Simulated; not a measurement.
## ZrO2 (P4_2/nmc): the dielectric response by several routes

How strongly does ZrO2 (P4_2/nmc) screen? Routes: perturbation theory, a sum over states and the RPA step of G0W0.

Program: an electronic-structure code. Level of theory: linear response on PBE, plane waves, PAW. Results are calculated unless marked as measured.

## Step 1: Starting point

The structure is tetragonal, space group P4_2/nmc (No. 137). Conventional cell: a = 3.596 Å, b = 3.596 Å, c = 5.177 Å, α = 90.00°, β = 90.00°, γ = 90.00°. Nearest to Zr lie 8 O at 2.08 to 2.37 Å. O has 4 Zr at 2.08 to 2.37 Å nearest. Farther neighbours and most contacts between anions are not listed.

The cell and positions come from the Crystallography Open Database and are kept as given unless a step says otherwise. This is not the form that ZrO2 usually takes at ambient conditions.

## Step 2: Response to a homogeneous field

ε∞ sets how strongly the crystal screens. Perturbation theory gives it with local fields and without a sum over empty bands.

This step: dielectric response by perturbation theory, PBE, plane waves, PAW; PAW set soft_1.

File input.yaml:

```yaml
crystal:
  lattice:
    - [3.5961, 0.0, 0.0]
    - [0.0, 3.5961, 0.0]
    - [0.0, 0.0, 5.177]
  atoms:
    - { symbol: Zr, position: [0.0, 0.0, 0.0] }
    - { symbol: Zr, position: [0.5, 0.5, 0.5] }
    - { symbol: O, position: [0.0, 0.5, 0.203] }
    - { symbol: O, position: [0.0, 0.5, 0.703] }
    - { symbol: O, position: [0.5, 0.0, 0.297] }
    - { symbol: O, position: [0.5, 0.0, 0.797] }
kpoints:
  mp_grid: { grid: [6, 6, 4] }
hamiltonian:
  xc: pbe
  pseudopotentials: { kind: paw, paw: { folder: soft_1 } }
scf:
  occupations: { method: fixed }
dielectric: {}
```

The run is started by

```bash
$ dft run input.yaml --threads 3 --pin off --max-ram 92160MiB --backend cuda --events-out ev --progress --plain --runs-dir out --devices 1 --max-vram 13GiB
```

Numbers of over 12 decimals in the logs are rounded to 6 here.

What it wrote:

```text
GPUs: using 1 of 1 available (devices: 1).
Engine: dft, x86_64-unknown-linux-gnu
Pseudopotentials: kind: paw
Pseudopotential: Zr, paw, valence charge 12, recommended cutoff 420 eV (normal), soft_1/Zr.paw
Pseudopotential: O, paw, valence charge 6, recommended cutoff 420 eV (normal), soft_1/O.paw
Functional definition: PBE
  parameter kappa = 0.804
  parameter beta = 0.066725
  exchange = pbe_x(kappa = kappa, mu = beta*pi^2/3)
  correlation = pbe_c(beta = beta)
device memory: the entry about to start is reckoned to put 1.7 GiB on a device that reports 44.4 GiB free (of which the cap on the GPU budget leaves the run 13.0 GiB)
GPU FFT provider: cuFFT
GPU libraries: cuBLAS 13.8.2, cuFFT 12.4.0, cuSOLVER 12.3.4
Crystal: 6 atoms, lattice volume = 66.949 Å³
Basis set: ecut = 420 eV, 1297 PW (Γ), exchange–correlation on 60×60×72 points (8 copies of the dense FFT grid, shifted against one another)
Bands: 30, of which v1, the nominal top of the filled ones, is band 24 counted from 1 (23 counted from 0)
Symmetry: 16 space group operations
k-points: 56 of 144 (irreducible under 2 space group operations, time reversal used)
Non-local potential: Zr, projectors of the file, l = 0: 3, l = 1: 2, l = 2: 2, l = 3: 1
Non-local potential: O, projectors of the file, l = 0: 2, l = 1: 2, l = 2: 1
PAW form: soft (Blöchl's): semilocal exchange-correlation on the pseudo side does not see the compensation charge
PAW one-centre angular grid: Zr, 590 points (default); XC on 64 Gauss nodes
PAW one-centre angular grid: O, 110 points (default); XC on 64 Gauss nodes
Initial density: superposition of atomic densities (chi_scale 0.1, normalization cell, long waves kept (reshape's long-wave potential 0.00 eV rms))
Initial wavefunctions: pseudopotential atomic-orbital guess
GPU buffer pool allocated for 32400 grid points (all kernels)
GPU transforms: local potential and band sums: pruned to the plane-wave sphere, on 25×25×36
Functional: x = pbe(κ = 0.804, μ = 0.219515), c = pbe(β = 0.066725)
SCF iter   1: F=—  HF=-10648.066612 eV  |F-HF|=—  |Δ(HF+E_count)|=         —  Δρ=5.97e-2  dr2=2.22e0  ethr=3.10e-3  ⟨swp⟩=4.0  Hψ=6381  notcnv=0  defer=121
preconditioner: auto → Resta (q_TF=auto, 2.581 Å⁻¹)  ε∞=4.2  [insulator: Δε(μ)=4.253 eV  Ē_g=16.942 eV  n_scr=20 (ndim 8)  ℏωp=30.1 eV  f_vac=0.000  ε∞_Penn≈4.2]
SCF iter   2: F=—  HF=-10647.873213 eV  |F-HF|=—  |Δ(HF+E_count)|=   1.93e-1  Δρ=3.41e-2  dr2=5.39e-1  ethr=3.10e-3  ⟨swp⟩=2.3  Hψ=2895  notcnv=0  defer=162
SCF iter   3: F=—  HF=-10647.878348 eV  |F-HF|=—  |Δ(HF+E_count)|=   5.13e-3  Δρ=1.47e-2  dr2=1.74e-1  ethr=1.12e-3  ⟨swp⟩=2.0  Hψ=2372  notcnv=0  defer=194
SCF iter   4: F=—  HF=-10647.869611 eV  |F-HF|=—  |Δ(HF+E_count)|=   8.74e-3  Δρ=3.24e-3  dr2=6.33e-3  ethr=3.63e-4  ⟨swp⟩=2.0  Hψ=2579  notcnv=0  defer=221
SCF iter   5: F=—  HF=-10647.875594 eV  |F-HF|=—  |Δ(HF+E_count)|=   5.98e-3  Δρ=6.35e-4  dr2=2.49e-4  ethr=1.32e-5  ⟨swp⟩=2.0  Hψ=2346  notcnv=0  defer=224
SCF iter   6: F=—  HF=-10647.875896 eV  |F-HF|=—  |Δ(HF+E_count)|=   3.02e-4  Δρ=1.35e-4  dr2=8.60e-6  ethr=5.18e-7  ⟨swp⟩=2.4  Hψ=2742  notcnv=0  defer=218
SCF iter   7: F=—  HF=-10647.875955 eV  |F-HF|=—  |Δ(HF+E_count)|=   5.85e-5  Δρ=1.57e-5  dr2=8.12e-8  ethr=1.79e-8  ⟨swp⟩=2.1  Hψ=2772  notcnv=0  defer=112
SCF iter   8: F=—  HF=-10647.875955 eV  |F-HF|=—  |Δ(HF+E_count)|=   4.09e-7  Δρ=2.14e-6  dr2=1.36e-9  ethr=1.69e-10  ⟨swp⟩=2.0  Hψ=2897  notcnv=0  defer=112
SCF iter   9: F=-10647.875955 eV  HF=-10647.875955 eV  |F-HF|=2.00e-10  |Δ(HF+E_count)|=   7.99e-9  Δρ=3.93e-7  dr2=5.96e-11  ethr=1.00e-12  ⟨swp⟩=9.3  Hψ=6319  notcnv=0
SCF 1 converged in 9 iterations: F = -10647.875955 eV  dr2 = 5.96e-11
  greatest PAW one-centre occupation: 0.997 electrons in one spin orbital (limit 2), on the Zr atom at site 1 (counted from 0), in its partial waves of l = 0
the response reads at least the filled bands of the reference SCF and the lowest empty band at each k-point, and that SCF's band table does not vouch for those bands. The notice of the band table in this run's record says why
device memory: the entry about to start is reckoned to put 0.1 GiB on a device that reports 44.4 GiB free (of which the cap on the GPU budget leaves the run 13.0 GiB)
device memory: the entry about to start is reckoned to put 1.1 GiB on a device that reports 44.4 GiB free (of which the cap on the GPU budget leaves the run 13.0 GiB)
DFPT response loops at Γ: preconditioner auto → none (the input reference at scf.mixing.eps_inf says where Resta's filter doesn't serve); β = 0.50; Broyden in place of MSR1
── the response to a field inside a basis, on 6×6×4 k-points: an SCF that follows is theirs, and a resumed run solves both again ──
device memory: the entry about to start is reckoned to put 0.2 GiB on a device that reports 45.2 GiB free (of which the cap on the GPU budget leaves the run 13.0 GiB)
GPU FFT provider: cuFFT
GPU libraries: cuBLAS 13.8.2, cuFFT 12.4.0, cuSOLVER 12.3.4
Bands: 25, of which v1, the nominal top of the filled ones, is band 24 counted from 1 (23 counted from 0)
k-points: 12 of 144
Initial density: handed on by an earlier stage of this run
Initial wavefunctions: pseudopotential atomic-orbital guess (no wavefunctions were taken with the density)
GPU buffer pool allocated for 32400 grid points (all kernels)
GPU transforms: band sums: pruned to the plane-wave sphere, on 25×25×36
Eigensolver: Dense (12 Hₖ)
SCF iter   1: F=—  HF=-10647.863649 eV  |F-HF|=—  |Δ(HF+E_count)|=         —  Δρ=3.14e-4  dr2=1.25e-5  ethr=1.00e-1
preconditioner: auto → Resta (q_TF=auto, 2.581 Å⁻¹)  ε∞=4.6  [insulator: Δε(μ)=4.386 eV  Ē_g=15.848 eV  n_scr=20 (ndim 8)  ℏωp=30.1 eV  f_vac=0.019  ε∞_Penn≈4.6]
SCF iter   2: F=—  HF=-10647.863654 eV  |F-HF|=—  |Δ(HF+E_count)|=   4.96e-6  Δρ=1.38e-4  dr2=3.76e-6  ethr=2.59e-8
SCF iter   3: F=—  HF=-10647.863656 eV  |F-HF|=—  |Δ(HF+E_count)|=   1.97e-6  Δρ=6.33e-5  dr2=5.04e-7  ethr=7.83e-9
SCF iter   4: F=-10647.863657 eV  HF=-10647.863657 eV  |F-HF|=2.49e-9  |Δ(HF+E_count)|=   5.34e-7  Δρ=3.91e-6  dr2=8.57e-9  ethr=1.05e-9
SCF 1 converged in 4 iterations: F = -10647.863657 eV  dr2 = 8.57e-9
device memory: the entry about to start is reckoned to put 0.1 GiB on a device that reports 52.7 GiB free (of which the cap on the GPU budget leaves the run 12.9 GiB)
device memory: the entry about to start is reckoned to put 1.3 GiB on a device that reports 52.8 GiB free (of which the cap on the GPU budget leaves the run 12.9 GiB)
DFPT response loops at Γ: mixed as the last ones told, above
SCF converged after 9 iterations
Free energy (F): -10647.875955 eV
Harris-Foulkes:  -10647.875955 eV  (|F-HF|=2.00e-10)
Internal energy: -10647.875955 eV  (E = F + TS)
E sigma→0 (E₀):  -10647.875955 eV
Fermi energy:    11.253656 eV
--- Per-component energies (eV) ---
  E_band       = -138.526731
  E_kinetic    = 1313.153032
  E_local      = -2271.389276  (includes V_loc(G=0)·N_el)
  E_nonlocal   = 353.002223
  E_hartree    = 782.456421
  E_xc         = -600.686818
  E_vxc        = -737.499501  (∫ρ·V_xc dr)
  E_paw        = -6577.544217  (= ΣΔE_a)
  E_vpaw       = -360.709123  (= ΣTr[D̂ρ^β])
  E_aug_tail   = 0.003083  (compensation charges beyond the density's cutoff)
  E_ewald      = -3646.870405
  E_smearing   = -0.000000  (= −TS)
  E_closure    = -0.000000  (closes the sum)
  Σ components = -10647.875955   (vs F -10647.875955, Δ=0.00e0)
--- Band table (eV; the first three rows and the last of 56) ---
  k-point 0: bands = [... 20 lower, 10.7261, 11.1513, 11.1513, 11.1525, 15.2874, 15.8090, 16.3963, 16.5369, ... 2 higher]
  k-point 1: bands = [... 20 lower, 10.4524, 10.4524, 11.1948, 11.1948, 15.4442, 16.0376, 16.3215, 16.4660, ... 2 higher]
  k-point 2: bands = [... 20 lower, 10.7685, 10.7685, 11.2379, 11.2379, 15.8543, 15.8543, 16.4266, 16.4266, ... 2 higher]
  k-point 55: bands = [... 20 lower, 9.8833, 9.8833, 11.2333, 11.2333, 16.4406, 16.4406, 16.8489, 16.8489, ... 2 higher]
--- Dielectric response (ions clamped): 3 representative field directions + reference, inside a basis on a mesh of 144 k-points (Σ response iterations 15) ---
  ε∞ (high-frequency dielectric tensor):
        5.737541     0.000000     0.000000
        0.000000     5.737541     0.000000
        0.000000     0.000000     5.148727
  Born effective charges Z* (e; rows j = field, columns β = displacement):
    site 0:
         5.77393    0.00000   -0.00000
         0.00000    5.77393    0.00000
         0.00000    0.00000    5.00288
    site 1:
         5.77393    0.00000    0.00000
         0.00000    5.77393    0.00000
         0.00000    0.00000    5.00288
    site 2:
        -2.14386    0.00000   -0.00000
        -0.00000   -3.63006   -0.00000
        -0.00000    0.00000   -2.50144
    site 3:
        -3.63006    0.00000   -0.00000
         0.00000   -2.14386    0.00000
        -0.00000    0.00000   -2.50144
    site 4:
        -2.14386    0.00000    0.00000
        -0.00000   -3.63006   -0.00000
         0.00000   -0.00000   -2.50144
    site 5:
        -3.63006    0.00000    0.00000
         0.00000   -2.14386   -0.00000
        -0.00000   -0.00000   -2.50144
  Z* charge neutrality: 5.108e-3 e pre-enforcement
  solved inside a basis spanned on kpoints, on 6×6×4 k-points, its susceptibility summed on 10×10×8: ε∞ is read to err by 1.7e-2, Z* by 2.6e-2 e (field_mesh: kpoints solves on kpoints); Z* is corrected for what the basis lacks
```

It took 23 s on 1 × NVIDIA H100 80GB HBM3 (shared by 6 runs) with 3 threads of AMD EPYC 7R13 (Zen 3), shared host; peak memory 1.4 GiB.

In the SCF lines HF is the Harris–Foulkes energy and dr2 the Hartree energy of the density residual, in eV; the loop may stop once dr2 is under the threshold and the program's other checks hold. Hψ counts applications of the Hamiltonian.

This step gave:

- stated error of ε∞: 0.017

One over ε∞ averages 0.18, somewhat under the quarter of exact exchange in PBE0.

High-frequency dielectric tensor:

```
5.74 0.00 0.00
0.00 5.74 0.00
0.00 0.00 5.15
```

Born effective charge (e), principal values of the symmetric part by kind of site:

```csv
atom,atoms with these values,low,middle,high,mean
Zr1,2,5.00,5.77,5.77,5.52
O3,4,-3.63,-2.50,-2.14,-2.76
```

In full for Zr1:

```
5.77 0.00 0.00
0.00 5.77 0.00
0.00 0.00 5.00
```

## Step 3: Independent-particle spectrum

The independent-particle spectrum shows where the oscillator strength lies, before excitons and local fields.

This step: independent-particle optics on PBE, plane waves, PAW; PAW set soft_1.

Edit input.yaml of step 2 so:

```diff
@@ -19,2 +19,4 @@
   occupations: { method: fixed }
-dielectric: {}
+  n_extra_bands: 45
+output:
+  optics: { e_range: [0, 25], de: 0.1, sigma: 0.2 }
```

What it wrote:

```text
[...]
GPUs: using 1 of 1 available (devices: 1).
[...]
GPU FFT provider: cuFFT
GPU libraries: cuBLAS 13.8.2, cuFFT 12.4.0, cuSOLVER 12.3.4
Crystal: 6 atoms, lattice volume = 66.949 Å³
Basis set: ecut = 420 eV, 1297 PW (Γ)
Bands: 69, of which v1, the nominal top of the filled ones, is band 24 counted from 1 (23 counted from 0)
Symmetry: 16 space group operations
[...]
k-points: 30 of 144
[...]
GPU buffer pool allocated for 22500 grid points (all kernels)
[...]
SCF iter   1: F=—  HF=-10648.067080 eV  |F-HF|=—  |Δ(HF+E_count)|=         —  Δρ=5.96e-2  dr2=2.21e0  ethr=3.10e-3  ⟨swp⟩=4.0  Hψ=7106  notcnv=0  defer=1193
[...]
SCF iter  10: F=-10647.875939 eV  HF=-10647.875939 eV  |F-HF|=3.64e-12  |Δ(HF+E_count)|=  3.64e-12  Δρ=1.11e-8  dr2=4.01e-14  ethr=1.00e-12  ⟨swp⟩=12.3  Hψ=14862  notcnv=0
SCF 1 converged in 10 iterations: F = -10647.875939 eV  dr2 = 4.01e-14
[...]
Optics k sum: 0 of 30 k-points
Optics k sum: 2 of 30 k-points
[...]
Optics k sum: 30 of 30 k-points
[...]
SCF converged after 10 iterations
Free energy (F): -10647.875939 eV
[...]
Internal energy: -10647.875939 eV  (E = F + TS)
E sigma→0 (E₀):  -10647.875939 eV
Fermi energy:    11.253669 eV
[...]
--- Band table (eV; the first three rows and the last of 30) ---
  k-point 0: bands = [... 20 lower, 10.7261, 11.1513, 11.1513, 11.1525, 15.2874, 15.8091, 16.3963, 16.5369, ... 41 higher]
  k-point 1: bands = [... 20 lower, 10.4524, 10.4524, 11.1948, 11.1948, 15.4442, 16.0376, 16.3215, 16.4660, ... 41 higher]
  k-point 2: bands = [... 20 lower, 10.7685, 10.7685, 11.2379, 11.2379, 15.8543, 15.8543, 16.4266, 16.4266, ... 41 higher]
  k-point 29: bands = [... 20 lower, 9.8833, 9.8833, 11.2333, 11.2333, 16.4406, 16.4406, 16.8489, 16.8489, ... 41 higher]
```

The job ended after 15 s (1 × NVIDIA H100 80GB HBM3 (shared by 6 runs) with 3 threads; peak memory 1.4 GiB).

Numbers from this step:

```
ε∞ without local fields (xx, yy, zz)                                   : 5.866, 5.866, 5.331
electrons in the f-sum (xx, yy, zz)                                    : 35.09, 35.09, 34.97
bands in the explicit sum (the static value is completed to all bands) : 69
```

The sum gives ε∞ = 5.87 and 5.33 without local fields.

The ε₂ has structure finer than the step of the table below, so its rows give means over 1 eV, whole bins alone (the curve runs from 0 to 25 eV). Peaks (eV: height): xx=yy 5.9: 8.07, 7.9: 11.1, 20.6: 2.67; zz 8.3: 11.3, 20.6: 2.90.

Independent particles, no local fields, Gaussian width 0.2 eV. The ε₂ by photon energy; means over each step:

```csv
photon energy (eV),xx=yy,zz
3,0,0
4,0.559,0.0285
5,4.38,2.75
6,6.83,5.01
7,7.81,6.48
8,10.5,10.6
9,7.32,8.65
10,5.14,4.55
11,3.12,2.88
12,1.65,1.19
13,0.643,0.598
14,0.615,0.793
15,0.994,1.28
16,1.10,1.07
17,0.789,0.769
18,1.07,1.11
19,1.21,1.11
20,1.88,2.07
21,2.35,2.56
22,1.62,1.72
23,1.22,1.53
24,0.966,0.843
```

The loss function has structure finer than the step of the table below, so its rows give means over 1 eV, whole bins alone (the curve runs from 0 to 25 eV). Peaks (eV: height): xx=yy 13.5: 2.58; zz 13.3: 2.53, 24.4: 1.23.

Independent particles, no local fields, Gaussian width 0.2 eV. The loss function by photon energy; means over each step:

```csv
photon energy (eV),xx=yy,zz
3,0,0
4,0.00560,4.0e-4
5,0.0364,0.0280
6,0.0741,0.0644
7,0.0733,0.0592
8,0.0899,0.0814
9,0.133,0.109
10,0.161,0.178
11,0.214,0.201
12,0.308,0.430
13,0.866,1.42
14,1.30,0.609
15,0.626,0.561
16,0.680,0.696
17,0.567,0.446
18,0.362,0.356
19,0.366,0.298
20,0.288,0.256
21,0.411,0.376
22,0.616,0.566
23,0.819,0.663
24,0.966,1.15
```

Independent particles, no local fields, Gaussian width 0.2 eV. The ε₁ by photon energy:

```csv
photon energy (eV),xx=yy,zz
0,5.81,5.28
1,5.90,5.35
2,6.21,5.58
3,6.88,6.05
4,8.92,7.14
5,9.80,9.72
6,5.86,7.30
7,6.73,8.52
8,1.94,4.22
9,-1.14,-2.63
10,-2.45,-2.43
11,-2.11,-2.74
12,-1.53,-1.20
13,-0.853,-0.344
14,0.539,0.948
15,0.851,0.774
16,0.580,0.644
17,0.851,1.11
18,1.39,1.40
19,1.36,1.62
20,1.81,2.00
21,0.392,0.477
22,0.183,0.311
23,0.115,-0.144
24,0.295,0.124
25,0.390,0.523
```

## Step 4: RPA screening from the G0W0 run

Now the one-shot GW correction: screening in the RPA, then the self-energy of the levels asked for. This step takes PAW set soft_1 files.

This step: G0W0 on PBE, plane waves, PAW; PAW set soft_1.

Edit input.yaml of step 3 so:

```diff
@@ -19,4 +19,7 @@
   occupations: { method: fixed }
-  n_extra_bands: 45
-output:
-  optics: { e_range: [0, 25], de: 0.1, sigma: 0.2 }
+gw:
+  n_empty_bands: 530
+  ecut_chi: 230.0
+  qp_bands: [v2, c2]
+  qp_kpoints: band_edges
+  screening: { model: contour_deformation }
```

What it wrote:

```text
GPUs: using 1 of 1 available (devices: 1).
[...]
GPU FFT provider: cuFFT
GPU libraries: cuBLAS 13.8.2, cuFFT 12.4.0, cuSOLVER 12.3.4
Crystal: 6 atoms, lattice volume = 66.949 Å³
Basis set: ecut = 420 eV, 1297 PW (Γ)
Bands: 30, of which v1, the nominal top of the filled ones, is band 24 counted from 1 (23 counted from 0)
Symmetry: 16 space group operations
[...]
k-points: 30 of 144
[...]
1    26     16.0377   -11.3616    -5.2779   -17.4059  0.7913    16.8107    16.8041  root
[...]
29    23     11.2334   -26.1837     4.1885   -21.2630  0.7573    10.4950    10.5012  root
    29    24     11.2334   -26.1837     4.1885   -21.2630  0.7573    10.4950    10.5012  root
    29    25     16.4407   -11.4270    -5.9533   -18.2860  0.7827    17.3574    17.3464  root
    29    26     16.4407   -11.4270    -5.9533   -18.2860  0.7827    17.3574    17.3464  root
[key lines of the parts left out:]
SCF converged after 7 iterations
Free energy (F): -10647.875938 eV
Fermi energy:    11.253688 eV
```

Elapsed: 1.9 min, on 1 × NVIDIA H100 80GB HBM3 (shared by 6 runs) with 3 threads; peak memory 2.6 GiB.

This step gave:

```yaml
bands_summed: 554
rpa_eps_infinity_on_this_mesh_eigenvalues: 4.927, 5.489, 5.489
plane_waves_in_the_screening_matrix: 521
g0w0_gap_on_the_mesh: 5.593 eV
k_of_the_valence_top: 0.1667, 0.1667, 0
k_of_the_conduction_bottom: 0, 0, 0
starting_gap_on_the_mesh: 4.034 eV
least_direct_g0w0_gap_on_the_computed_points: 5.701 eV
```

The gap on the mesh goes from 4.03 eV to 5.59 eV, a correction of +1.56 eV. Between the two edge states, bare exchange in place of the xc potential would open the gap by 11.45 eV, and correlation takes back 9.89 eV.

Mean over the mesh in bins of 0.25 1/Å. Static inverse dielectric function, diagonal against length of q+G:

```csv
length of q+G (Å⁻¹),"static inverse dielectric function, diagonal"
0.30,0.204
0.49,0.229
0.73,0.273
1.01,0.337
1.27,0.401
1.51,0.463
1.77,0.524
2.01,0.580
2.26,0.631
2.50,0.678
2.75,0.718
3.00,0.753
3.25,0.783
3.50,0.809
3.76,0.832
4.01,0.851
4.25,0.868
4.50,0.882
4.75,0.896
5.00,0.908
5.25,0.919
5.50,0.929
5.75,0.938
6.00,0.946
6.25,0.954
6.50,0.961
6.75,0.967
7.00,0.972
7.25,0.976
7.50,0.980
7.70,0.983
```

## Step 5: The values together

Times are wall times on 1 × NVIDIA H100 80GB HBM3 (shared by 6 runs) with 3 threads of AMD EPYC 7R13 (Zen 3), shared host, good to a factor of about two.

```csv
method,mesh,"ε∞, low",middle,high,mean,time
perturbation theory (local fields and xc kernel),6×6×4 (response on 144 points),5.15,5.74,5.74,5.54,23 s
sum over states (no local fields),6×6×4,5.33,5.87,5.87,5.69,15 s
"RPA with local fields, on the GW mesh",6×6×4,4.93,5.49,5.49,5.30,1.9 min
```

## Step 6: Results

```
perturbation theory (local fields and xc kernel) : 5.15, 5.74, 5.74
sum over states (no local fields)                : 5.33, 5.87, 5.87
RPA with local fields, on the GW mesh            : 4.93, 5.49, 5.49
```

In words: Mean Born effective charge: Zr1 5.52, O3 -2.76 e. Distinct peaks of the ε₂ (xx=yy) stand at 5.9, 7.9 and 20.6 eV; the one at 7.9 eV is strongest. The loss function (xx=yy) has its highest peak at 13.5 eV. The sum without local fields gives 5.69 in the mean against 5.54 by perturbation theory; local fields lower ε∞ and the xc kernel gives part of it back, though the sum also carries the error of its own mesh. The RPA values on the 6×6×4 mesh average 0.96 times those of perturbation theory (means 5.30 and 5.54). Without the xc kernel RPA should lie a little lower, as the mean does. PBE usually puts the gap too low, which tends to raise ε∞. Ions are clamped, so the lattice part of the static constant is not in these numbers.

[Paths, hosts, dates, memory and timing lines, banners, echoed tables and standing remarks are left out of the program output.]

[Logs are printed without paths, hosts, clocks, repeated set-up lines and the standing remarks that a program may print on its own settings, such as how far it seeks lower states.]

[Runs of the session that timed out or met a known fault of the program may be left out.]

[Cells called generated may have been cut or substituted from an entry of the Crystallography Open Database or the Materials Project.]

[Hosts, paths, dates, database ids (printed as entryN), source tags and the programs' standing remarks are cut or masked in the printed files.]
